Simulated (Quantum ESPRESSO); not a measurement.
# BaF2 (Frankdicksonite): converging a phonon run, part 7 of 8

Which settings are enough for the phonons of BaF2 (Frankdicksonite)?

Quantum ESPRESSO 7.5; DFT LDA, scalar-relativistic, plane waves, PseudoDojo norm-conserving pseudopotentials.

So far. Step 42 (The series together: ecutrho/ecutwfc): The optical modes lie up to 0.0 cm⁻¹ from the reference run of the series, and 0.00 cm⁻¹ in the run next to it. These are the frequencies of ph.x before the sum rule. Step 50 (Linear response at Γ, conv_thr 1e-10 Ry): The highest optical mode without the LO-TO term lies at 258.8 cm⁻¹, +1.6 from the run before, and the lowest at 202.2 cm⁻¹; 30 response iterations. The relaxed cell has a = 6.060 Å (conventional setting).

### Step 51. Self-consistent run for the response, conv_thr 1e-12 Ry

scf.in reads:

```
&CONTROL
  calculation = 'scf'
  prefix      = 'x'
  outdir      = './tmp'
  pseudo_dir  = './pseudo'
  tprnfor     = .true.
  tstress     = .true.
/
&SYSTEM
  ibrav       = 0
  nat         = 3
  ntyp        = 2
  ecutwfc     = 84.0
  occupations = 'fixed'
  nbnd        = 14
/
&ELECTRONS
  conv_thr         = 1.0d-12
  mixing_beta      = 0.7
  electron_maxstep = 100
/
ATOMIC_SPECIES
 Ba    137.3270  Ba.upf
 F      18.9984  F.upf
CELL_PARAMETERS angstrom
    -3.029992242    0.000000000    3.029992242
     0.000000000    3.029992242    3.029992242
    -3.029992242    3.029992242    0.000000000
ATOMIC_POSITIONS crystal
 Ba     0.000000000   0.000000000   0.000000000
 F      0.750000000   0.750000000   0.750000000
 F      0.250000000   0.250000000   0.250000000
K_POINTS automatic
 8 8 8 0 0 0
```

On the command line:

```sh
> OMP_NUM_THREADS=1 mpirun -n 8 pw.x -nk 8 -in scf.in > scf.out
```

The program printed:

```text
[banners, grids, parts of the stress and lines that vanish by symmetry left out]
[banner, memory and clock lines left out]
Program PWSCF v.7.5

[...]
kinetic-energy cutoff     =      84.0000  Ry
     charge density cutoff     =     336.0000  Ry
     scf convergence threshold =      1.0E-12
[...]
Exchange-correlation= SLA  PW   NOGX NOGC
                           (   1   4   0   0   0   0   0)
[...]
48 Sym. Ops., with inversion, found
[...]
number of k points=    29
[...]
End of self-consistent calculation
[...]
highest occupied, lowest unoccupied level (ev):     3.4694   10.1814
!    total energy              =    -155.16845010 Ry
[...]
convergence has been achieved in  12 iterations
[...]
atom    1 type  1   force =     0.00000000    0.00000000    0.00000000
     atom    2 type  2   force =     0.00000000    0.00000000   -0.00000000
     atom    3 type  2   force =     0.00000000    0.00000000    0.00000000
     Total force =     0.000000     Total SCF correction =     0.000000
[...]
total   stress  (Ry/bohr**3)                   (kbar)     P=       -0.10
[...]
XML data file, charge density, pseudopotentials, collected wavefunctions
```

Elapsed: 14 s, on 8 MPI ranks of Intel Xeon at 2.70GHz, shared host.

### Step 52. Zone-centre response, conv_thr 1e-12 Ry

It starts from a fresh copy of the ground state of step 51.

ph.in reads:

```
phonons
&INPUTPH
  prefix = 'x'
  outdir = './tmp'
  fildyn = 's.dyn'
  tr2_ph = 1.0d-18
  epsil  = .true.
/
0.000000000000 0.000000000000 0.000000000000
```

On the command line:

```sh
> OMP_NUM_THREADS=1 mpirun -n 8 ph.x -nk 8 -in ph.in > ph.out
```

The program printed:

```text
[banners, grids, parts of the stress and lines that vanish by symmetry left out]
[banner, memory and clock lines left out]
Program PHONON v.7.5

[...]
Exchange-correlation= PW
                           (   1   4   0   0   0   0   0)
[...]
kinetic-energy cut-off    =      84.0000  Ry
     charge density cut-off    =     336.0000  Ry
     convergence threshold     =      1.0E-18
[...]
Exchange-correlation= PW
                           (   1   4   0   0   0   0   0)
[...]
q = (   0.0000000   0.0000000   0.0000000 )
     49 Sym.Ops. (with q -> -q+G )
     G cutoff =  558.0721  (  39189 G-vectors)     FFT grid: ( 48, 48, 48)
     number of k points=    29
[...]
Mode symmetry, O_h (m-3m)  point group:
[...]
Dielectric constant
[...]
End of electric fields calculation
          Dielectric constant in cartesian axis
          (       2.449192091      -0.000000000       0.000000000 )
[...]
Effective charges Sum: Mean:       -0.00009
[...]
Effective charges (d Force / dE) in cartesian axis with asr applied:
           atom    1  Ba    Mean Z*:        2.61734
[...]
atom    2  F     Mean Z*:       -1.30867
[...]
atom    3  F     Mean Z*:       -1.30867
[...]
q = (    0.000000000   0.000000000   0.000000000 )
[...]
freq (    1) =       0.043503 [THz] =       1.451110 [cm-1]
     freq (    2) =       0.043503 [THz] =       1.451110 [cm-1]
     freq (    3) =       0.043503 [THz] =       1.451110 [cm-1]
     freq (    4) =       6.061765 [THz] =     202.198705 [cm-1]
     freq (    5) =       6.061765 [THz] =     202.198705 [cm-1]
     freq (    6) =       6.061765 [THz] =     202.198705 [cm-1]
     freq (    7) =       7.757233 [THz] =     258.753453 [cm-1]
     freq (    8) =       7.757233 [THz] =     258.753453 [cm-1]
     freq (    9) =       7.757233 [THz] =     258.753453 [cm-1]
[...]
Mode symmetry, O_h (m-3m)  point group:
     freq (   1-   3) =          1.5  [cm-1]   --> T_1u G_15  G_4- I
     freq (   4-   6) =        202.2  [cm-1]   --> T_1u G_15  G_4- I
     freq (   7-   9) =        258.8  [cm-1]   --> T_2g G_25' G_5+ R
```

Wall time 3.8 min (8 MPI ranks); 30 min of CPU time.

The highest optical mode without the LO-TO term lies at 258.8 cm⁻¹, -0.1 from the run before, and the lowest at 202.2 cm⁻¹; 30 response iterations.

### Step 53. The series together: conv_thr

No sum rule. Series, by row:

| conv_thr (Ry) | mode 1 (cm⁻¹) | mode 2 (cm⁻¹) | mode 3 (cm⁻¹) | mode 4 (cm⁻¹) | mode 5 (cm⁻¹) | mode 6 (cm⁻¹) | mode 7 (cm⁻¹) | mode 8 (cm⁻¹) | mode 9 (cm⁻¹) | mean ε∞ | pressure (GPa) | CPU time (s) |
| --- | --- | --- | --- | --- | --- | --- | --- | --- | --- | --- | --- | --- |
| 1.00e-4 | -275.9 | -275.9 | -275.9 | -194 | -194 | -194 | 113.7 | 113.7 | 113.7 | 2.456 | -1.2 | 1313 |
| 1.00e-6 | 31.91 | 31.91 | 31.91 | 212.4 | 212.4 | 212.4 | 268.7 | 268.7 | 268.7 | 2.449 | 0.06 | 1265 |
| 1.00e-8 | -13.11 | -13.11 | -13.11 | 200.6 | 200.6 | 200.6 | 257.2 | 257.2 | 257.2 | 2.449 | -0.02 | 1313 |
| 1.00e-10 | 2.82 | 2.82 | 2.82 | 202.2 | 202.2 | 202.2 | 258.8 | 258.8 | 258.8 | 2.449 | -0.01 | 1387 |
| 1.00e-12 | 1.45 | 1.45 | 1.45 | 202.2 | 202.2 | 202.2 | 258.8 | 258.8 | 258.8 | 2.449 | -0.01 | 1919 |

Shifts of the modes along the series. Frequency less that of the tightest run against log10 conv_thr:

| log10 conv_thr | optical mode 1 (cm⁻¹) | optical mode 4 (cm⁻¹) |
| --- | --- | --- |
| -12.00 | 0 | 0 |
| -10.00 | 0.05 | 0.06 |
| -8.00 | -1.56 | -1.56 |
| -6.00 | 10.2 | 9.93 |
| -4.00 | -478 | -453 |

The loosest runs are far off; in its optical modes the run next to the reference lies 0.06 cm⁻¹ from it.

### Step 54. Zone-centre response, tr2_ph 1e-08

tr2_ph bounds the squared change of the induced potential; errors in the frequencies go with its root.

It starts from a fresh copy of the ground state of step 51.

Edit ph.in of step 52 so:

```diff
@@ -5,3 +5,3 @@
   fildyn = 's.dyn'
-  tr2_ph = 1.0d-18
+  tr2_ph = 1.0d-08
   epsil  = .true.
```

The program printed:

```text
[banners, grids, parts of the stress and lines that vanish by symmetry left out]
[banner, memory and clock lines left out]
Program PHONON v.7.5

[...]
Exchange-correlation= PW
                           (   1   4   0   0   0   0   0)
[...]
kinetic-energy cut-off    =      84.0000  Ry
     charge density cut-off    =     336.0000  Ry
     convergence threshold     =      1.0E-08
[...]
Exchange-correlation= PW
                           (   1   4   0   0   0   0   0)
[...]
q = (   0.0000000   0.0000000   0.0000000 )
     49 Sym.Ops. (with q -> -q+G )
     G cutoff =  558.0721  (  39189 G-vectors)     FFT grid: ( 48, 48, 48)
     number of k points=    29
[...]
Mode symmetry, O_h (m-3m)  point group:
[...]
Dielectric constant
[...]
End of electric fields calculation
          Dielectric constant in cartesian axis
          (       2.408056548      -0.000000000       0.000000000 )
[...]
Effective charges Sum: Mean:        0.29398
[...]
Effective charges (d Force / dE) in cartesian axis with asr applied:
           atom    1  Ba    Mean Z*:        3.80416
[...]
atom    2  F     Mean Z*:       -1.90208
[...]
atom    3  F     Mean Z*:       -1.90208
[...]
q = (    0.000000000   0.000000000   0.000000000 )
[...]
freq (    1) =      -6.631287 [THz] =    -221.195926 [cm-1]
     freq (    2) =      -6.631287 [THz] =    -221.195926 [cm-1]
     freq (    3) =      -6.631287 [THz] =    -221.195926 [cm-1]
     freq (    4) =      33.532259 [THz] =    1118.515775 [cm-1]
     freq (    5) =      33.532259 [THz] =    1118.515775 [cm-1]
     freq (    6) =      33.532259 [THz] =    1118.515775 [cm-1]
     freq (    7) =      48.440050 [THz] =    1615.786160 [cm-1]
     freq (    8) =      48.440050 [THz] =    1615.786160 [cm-1]
     freq (    9) =      48.440050 [THz] =    1615.786160 [cm-1]
[...]
Mode symmetry, O_h (m-3m)  point group:
     freq (   1-   3) =       -221.2  [cm-1]   --> T_1u G_15  G_4- I
     freq (   4-   6) =       1118.5  [cm-1]   --> T_1u G_15  G_4- I
     freq (   7-   9) =       1615.8  [cm-1]   --> T_2g G_25' G_5+ R
```

Run time: 53 s. Hardware: 8 MPI ranks; 7 min of CPU time.

### Step 55. Linear response at Γ, tr2_ph 1e-10

It starts from a fresh copy of the ground state of step 51.

Edit ph.in of step 54 so:

```diff
@@ -5,3 +5,3 @@
   fildyn = 's.dyn'
-  tr2_ph = 1.0d-08
+  tr2_ph = 1.0d-10
   epsil  = .true.
```

The program printed:

```text
[banners, grids, parts of the stress and lines that vanish by symmetry left out]
[banner, memory and clock lines left out]
Program PHONON v.7.5

[...]
Exchange-correlation= PW
                           (   1   4   0   0   0   0   0)
[...]
kinetic-energy cut-off    =      84.0000  Ry
     charge density cut-off    =     336.0000  Ry
     convergence threshold     =      1.0E-10
[...]
Exchange-correlation= PW
                           (   1   4   0   0   0   0   0)
[...]
q = (   0.0000000   0.0000000   0.0000000 )
     49 Sym.Ops. (with q -> -q+G )
     G cutoff =  558.0721  (  39189 G-vectors)     FFT grid: ( 48, 48, 48)
     number of k points=    29
[...]
Mode symmetry, O_h (m-3m)  point group:
[...]
Dielectric constant
[...]
End of electric fields calculation
          Dielectric constant in cartesian axis
          (       2.453366112      -0.000000000      -0.000000000 )
[...]
Effective charges Sum: Mean:       -0.05329
[...]
Effective charges (d Force / dE) in cartesian axis with asr applied:
           atom    1  Ba    Mean Z*:        2.56237
[...]
atom    2  F     Mean Z*:       -1.28119
[...]
atom    3  F     Mean Z*:       -1.28119
[...]
q = (    0.000000000   0.000000000   0.000000000 )
[...]
freq (    1) =      -8.740257 [THz] =    -291.543587 [cm-1]
     freq (    2) =      -8.740257 [THz] =    -291.543587 [cm-1]
     freq (    3) =      -8.740257 [THz] =    -291.543587 [cm-1]
     freq (    4) =      -5.985836 [THz] =    -199.666010 [cm-1]
     freq (    5) =      -5.985836 [THz] =    -199.666010 [cm-1]
     freq (    6) =      -5.985836 [THz] =    -199.666010 [cm-1]
     freq (    7) =       3.756807 [THz] =     125.313589 [cm-1]
     freq (    8) =       3.756807 [THz] =     125.313589 [cm-1]
     freq (    9) =       3.756807 [THz] =     125.313589 [cm-1]
[...]
Mode symmetry, O_h (m-3m)  point group:
     freq (   1-   3) =       -291.5  [cm-1]   --> T_2g G_25' G_5+ R
     freq (   4-   6) =       -199.7  [cm-1]   --> T_1u G_15  G_4- I
     freq (   7-   9) =        125.3  [cm-1]   --> T_1u G_15  G_4- I
```

Run time: 71 s. Hardware: 8 MPI ranks; 9.4 min of CPU time.

### Step 56. Zone-centre response, tr2_ph 1e-12

It starts from a fresh copy of the ground state of step 51.

Edit ph.in of step 55 so:

```diff
@@ -5,3 +5,3 @@
   fildyn = 's.dyn'
-  tr2_ph = 1.0d-10
+  tr2_ph = 1.0d-12
   epsil  = .true.
```

The program printed:

```text
[banners, grids, parts of the stress and lines that vanish by symmetry left out]
[banner, memory and clock lines left out]
Program PHONON v.7.5

[...]
Exchange-correlation= PW
                           (   1   4   0   0   0   0   0)
[...]
kinetic-energy cut-off    =      84.0000  Ry
     charge density cut-off    =     336.0000  Ry
     convergence threshold     =      1.0E-12
[...]
Exchange-correlation= PW
                           (   1   4   0   0   0   0   0)
[...]
q = (   0.0000000   0.0000000   0.0000000 )
     49 Sym.Ops. (with q -> -q+G )
     G cutoff =  558.0721  (  39189 G-vectors)     FFT grid: ( 48, 48, 48)
     number of k points=    29
[...]
Mode symmetry, O_h (m-3m)  point group:
[...]
Dielectric constant
[...]
End of electric fields calculation
          Dielectric constant in cartesian axis
          (       2.449380463       0.000000000       0.000000000 )
[...]
Effective charges Sum: Mean:       -0.02069
[...]
Effective charges (d Force / dE) in cartesian axis with asr applied:
           atom    1  Ba    Mean Z*:        2.62044
[...]
atom    2  F     Mean Z*:       -1.31022
[...]
atom    3  F     Mean Z*:       -1.31022
[...]
q = (    0.000000000   0.000000000   0.000000000 )
[...]
freq (    1) =      -0.813291 [THz] =     -27.128451 [cm-1]
     freq (    2) =      -0.813291 [THz] =     -27.128451 [cm-1]
     freq (    3) =      -0.813291 [THz] =     -27.128451 [cm-1]
     freq (    4) =       6.046560 [THz] =     201.691524 [cm-1]
     freq (    5) =       6.046560 [THz] =     201.691524 [cm-1]
     freq (    6) =       6.046560 [THz] =     201.691524 [cm-1]
     freq (    7) =       6.582015 [THz] =     219.552376 [cm-1]
     freq (    8) =       6.582015 [THz] =     219.552376 [cm-1]
     freq (    9) =       6.582015 [THz] =     219.552376 [cm-1]
[...]
Mode symmetry, O_h (m-3m)  point group:
     freq (   1-   3) =        -27.1  [cm-1]   --> T_1u G_15  G_4- I
     freq (   4-   6) =        201.7  [cm-1]   --> T_1u G_15  G_4- I
     freq (   7-   9) =        219.6  [cm-1]   --> T_2g G_25' G_5+ R
```

Elapsed: 91 s, on 8 MPI ranks; 12 min of CPU time.

### Step 57. Linear response at Γ, tr2_ph 1e-14

It starts from a fresh copy of the ground state of step 51.

Edit ph.in of step 56 so:

```diff
@@ -5,3 +5,3 @@
   fildyn = 's.dyn'
-  tr2_ph = 1.0d-12
+  tr2_ph = 1.0d-14
   epsil  = .true.
```

The program printed:

```text
[banners, grids, parts of the stress and lines that vanish by symmetry left out]
[banner, memory and clock lines left out]
Program PHONON v.7.5

[...]
Exchange-correlation= PW
                           (   1   4   0   0   0   0   0)
[...]
kinetic-energy cut-off    =      84.0000  Ry
     charge density cut-off    =     336.0000  Ry
     convergence threshold     =      1.0E-14
[...]
Exchange-correlation= PW
                           (   1   4   0   0   0   0   0)
[...]
q = (   0.0000000   0.0000000   0.0000000 )
     49 Sym.Ops. (with q -> -q+G )
     G cutoff =  558.0721  (  39189 G-vectors)     FFT grid: ( 48, 48, 48)
     number of k points=    29
[...]
Mode symmetry, O_h (m-3m)  point group:
[...]
Dielectric constant
[...]
End of electric fields calculation
          Dielectric constant in cartesian axis
          (       2.449188477      -0.000000000       0.000000000 )
[...]
Effective charges Sum: Mean:        0.00009
[...]
Effective charges (d Force / dE) in cartesian axis with asr applied:
           atom    1  Ba    Mean Z*:        2.61737
[...]
atom    2  F     Mean Z*:       -1.30869
[...]
atom    3  F     Mean Z*:       -1.30869
[...]
q = (    0.000000000   0.000000000   0.000000000 )
[...]
freq (    1) =      -0.264342 [THz] =      -8.817503 [cm-1]
     freq (    2) =      -0.264342 [THz] =      -8.817503 [cm-1]
     freq (    3) =      -0.264342 [THz] =      -8.817503 [cm-1]
     freq (    4) =       6.060183 [THz] =     202.145949 [cm-1]
     freq (    5) =       6.060183 [THz] =     202.145949 [cm-1]
     freq (    6) =       6.060183 [THz] =     202.145949 [cm-1]
     freq (    7) =       7.816989 [THz] =     260.746676 [cm-1]
     freq (    8) =       7.816989 [THz] =     260.746676 [cm-1]
     freq (    9) =       7.816989 [THz] =     260.746676 [cm-1]
[...]
Mode symmetry, O_h (m-3m)  point group:
     freq (   1-   3) =         -8.8  [cm-1]   --> T_1u G_15  G_4- I
     freq (   4-   6) =        202.1  [cm-1]   --> T_1u G_15  G_4- I
     freq (   7-   9) =        260.7  [cm-1]   --> T_2g G_25' G_5+ R
```

Elapsed: 2.4 min, on 8 MPI ranks.

### Step 58. Linear response at Γ, tr2_ph 1e-16

It starts from a fresh copy of the ground state of step 51.

Edit ph.in of step 57 so:

```diff
@@ -5,3 +5,3 @@
   fildyn = 's.dyn'
-  tr2_ph = 1.0d-14
+  tr2_ph = 1.0d-16
   epsil  = .true.
```

The program printed:

```text
[banners, grids, parts of the stress and lines that vanish by symmetry left out]
[banner, memory and clock lines left out]
Program PHONON v.7.5

[...]
Exchange-correlation= PW
                           (   1   4   0   0   0   0   0)
[...]
kinetic-energy cut-off    =      84.0000  Ry
     charge density cut-off    =     336.0000  Ry
     convergence threshold     =      1.0E-16
[...]
Exchange-correlation= PW
                           (   1   4   0   0   0   0   0)
[...]
q = (   0.0000000   0.0000000   0.0000000 )
     49 Sym.Ops. (with q -> -q+G )
     G cutoff =  558.0721  (  39189 G-vectors)     FFT grid: ( 48, 48, 48)
     number of k points=    29
[...]
Mode symmetry, O_h (m-3m)  point group:
[...]
Dielectric constant
[...]
End of electric fields calculation
          Dielectric constant in cartesian axis
          (       2.449188477       0.000000000      -0.000000000 )
[...]
Effective charges Sum: Mean:        0.00009
[...]
Effective charges (d Force / dE) in cartesian axis with asr applied:
           atom    1  Ba    Mean Z*:        2.61737
[...]
atom    2  F     Mean Z*:       -1.30869
[...]
atom    3  F     Mean Z*:       -1.30869
[...]
q = (    0.000000000   0.000000000   0.000000000 )
[...]
freq (    1) =      -0.065651 [THz] =      -2.189870 [cm-1]
     freq (    2) =      -0.065651 [THz] =      -2.189870 [cm-1]
     freq (    3) =      -0.065651 [THz] =      -2.189870 [cm-1]
     freq (    4) =       6.055472 [THz] =     201.988811 [cm-1]
     freq (    5) =       6.055472 [THz] =     201.988811 [cm-1]
     freq (    6) =       6.055472 [THz] =     201.988811 [cm-1]
     freq (    7) =       7.757147 [THz] =     258.750576 [cm-1]
     freq (    8) =       7.757147 [THz] =     258.750576 [cm-1]
     freq (    9) =       7.757147 [THz] =     258.750576 [cm-1]
[...]
Mode symmetry, O_h (m-3m)  point group:
     freq (   1-   3) =         -2.2  [cm-1]   --> T_1u G_15  G_4- I
     freq (   4-   6) =        202.0  [cm-1]   --> T_1u G_15  G_4- I
     freq (   7-   9) =        258.8  [cm-1]   --> T_2g G_25' G_5+ R
```

Run time: 2.5 min. Hardware: 8 MPI ranks; 20 min of CPU time.

The highest optical mode without the LO-TO term lies at 258.8 cm⁻¹, -2.0 from the run before, and the lowest at 202.0 cm⁻¹; 24 response iterations.

### Step 59. Zone-centre response, tr2_ph 1e-18

It starts from a fresh copy of the ground state of step 51.

Edit ph.in of step 58 so:

```diff
@@ -5,3 +5,3 @@
   fildyn = 's.dyn'
-  tr2_ph = 1.0d-16
+  tr2_ph = 1.0d-18
   epsil  = .true.
```

The program printed:

```text
[banners, grids, parts of the stress and lines that vanish by symmetry left out]
[banner, memory and clock lines left out]
Program PHONON v.7.5

[...]
Exchange-correlation= PW
                           (   1   4   0   0   0   0   0)
[...]
kinetic-energy cut-off    =      84.0000  Ry
     charge density cut-off    =     336.0000  Ry
     convergence threshold     =      1.0E-18
[...]
Exchange-correlation= PW
                           (   1   4   0   0   0   0   0)
[...]
q = (   0.0000000   0.0000000   0.0000000 )
     49 Sym.Ops. (with q -> -q+G )
     G cutoff =  558.0721  (  39189 G-vectors)     FFT grid: ( 48, 48, 48)
     number of k points=    29
[...]
Mode symmetry, O_h (m-3m)  point group:
[...]
Dielectric constant
[...]
End of electric fields calculation
          Dielectric constant in cartesian axis
          (       2.449192090       0.000000000      -0.000000000 )
[...]
Effective charges Sum: Mean:       -0.00009
[...]
Effective charges (d Force / dE) in cartesian axis with asr applied:
           atom    1  Ba    Mean Z*:        2.61734
[...]
atom    2  F     Mean Z*:       -1.30867
[...]
atom    3  F     Mean Z*:       -1.30867
[...]
q = (    0.000000000   0.000000000   0.000000000 )
[...]
freq (    1) =       0.043478 [THz] =       1.450258 [cm-1]
     freq (    2) =       0.043478 [THz] =       1.450258 [cm-1]
     freq (    3) =       0.043478 [THz] =       1.450258 [cm-1]
     freq (    4) =       6.061763 [THz] =     202.198658 [cm-1]
     freq (    5) =       6.061763 [THz] =     202.198658 [cm-1]
     freq (    6) =       6.061763 [THz] =     202.198658 [cm-1]
     freq (    7) =       7.757232 [THz] =     258.753413 [cm-1]
     freq (    8) =       7.757232 [THz] =     258.753413 [cm-1]
     freq (    9) =       7.757232 [THz] =     258.753413 [cm-1]
[...]
Mode symmetry, O_h (m-3m)  point group:
     freq (   1-   3) =          1.5  [cm-1]   --> T_1u G_15  G_4- I
     freq (   4-   6) =        202.2  [cm-1]   --> T_1u G_15  G_4- I
     freq (   7-   9) =        258.8  [cm-1]   --> T_2g G_25' G_5+ R
```

Run time: 2.7 min. Hardware: 8 MPI ranks.

The highest optical mode without the LO-TO term lies at 258.8 cm⁻¹, +0.0 from the run before, and the lowest at 202.2 cm⁻¹; 30 response iterations.

(Part 7 of 8 ends here.)

[Host names and launcher messages were left out of these logs when they were recorded.]

[Logs are printed without paths, hosts, clocks, repeated set-up lines and the standing remarks that a program may print on its own settings, such as how far it seeks lower states.]

[Hosts, paths, dates, database ids (printed as entryN), source tags and the programs' standing remarks are cut or masked in the printed files.]
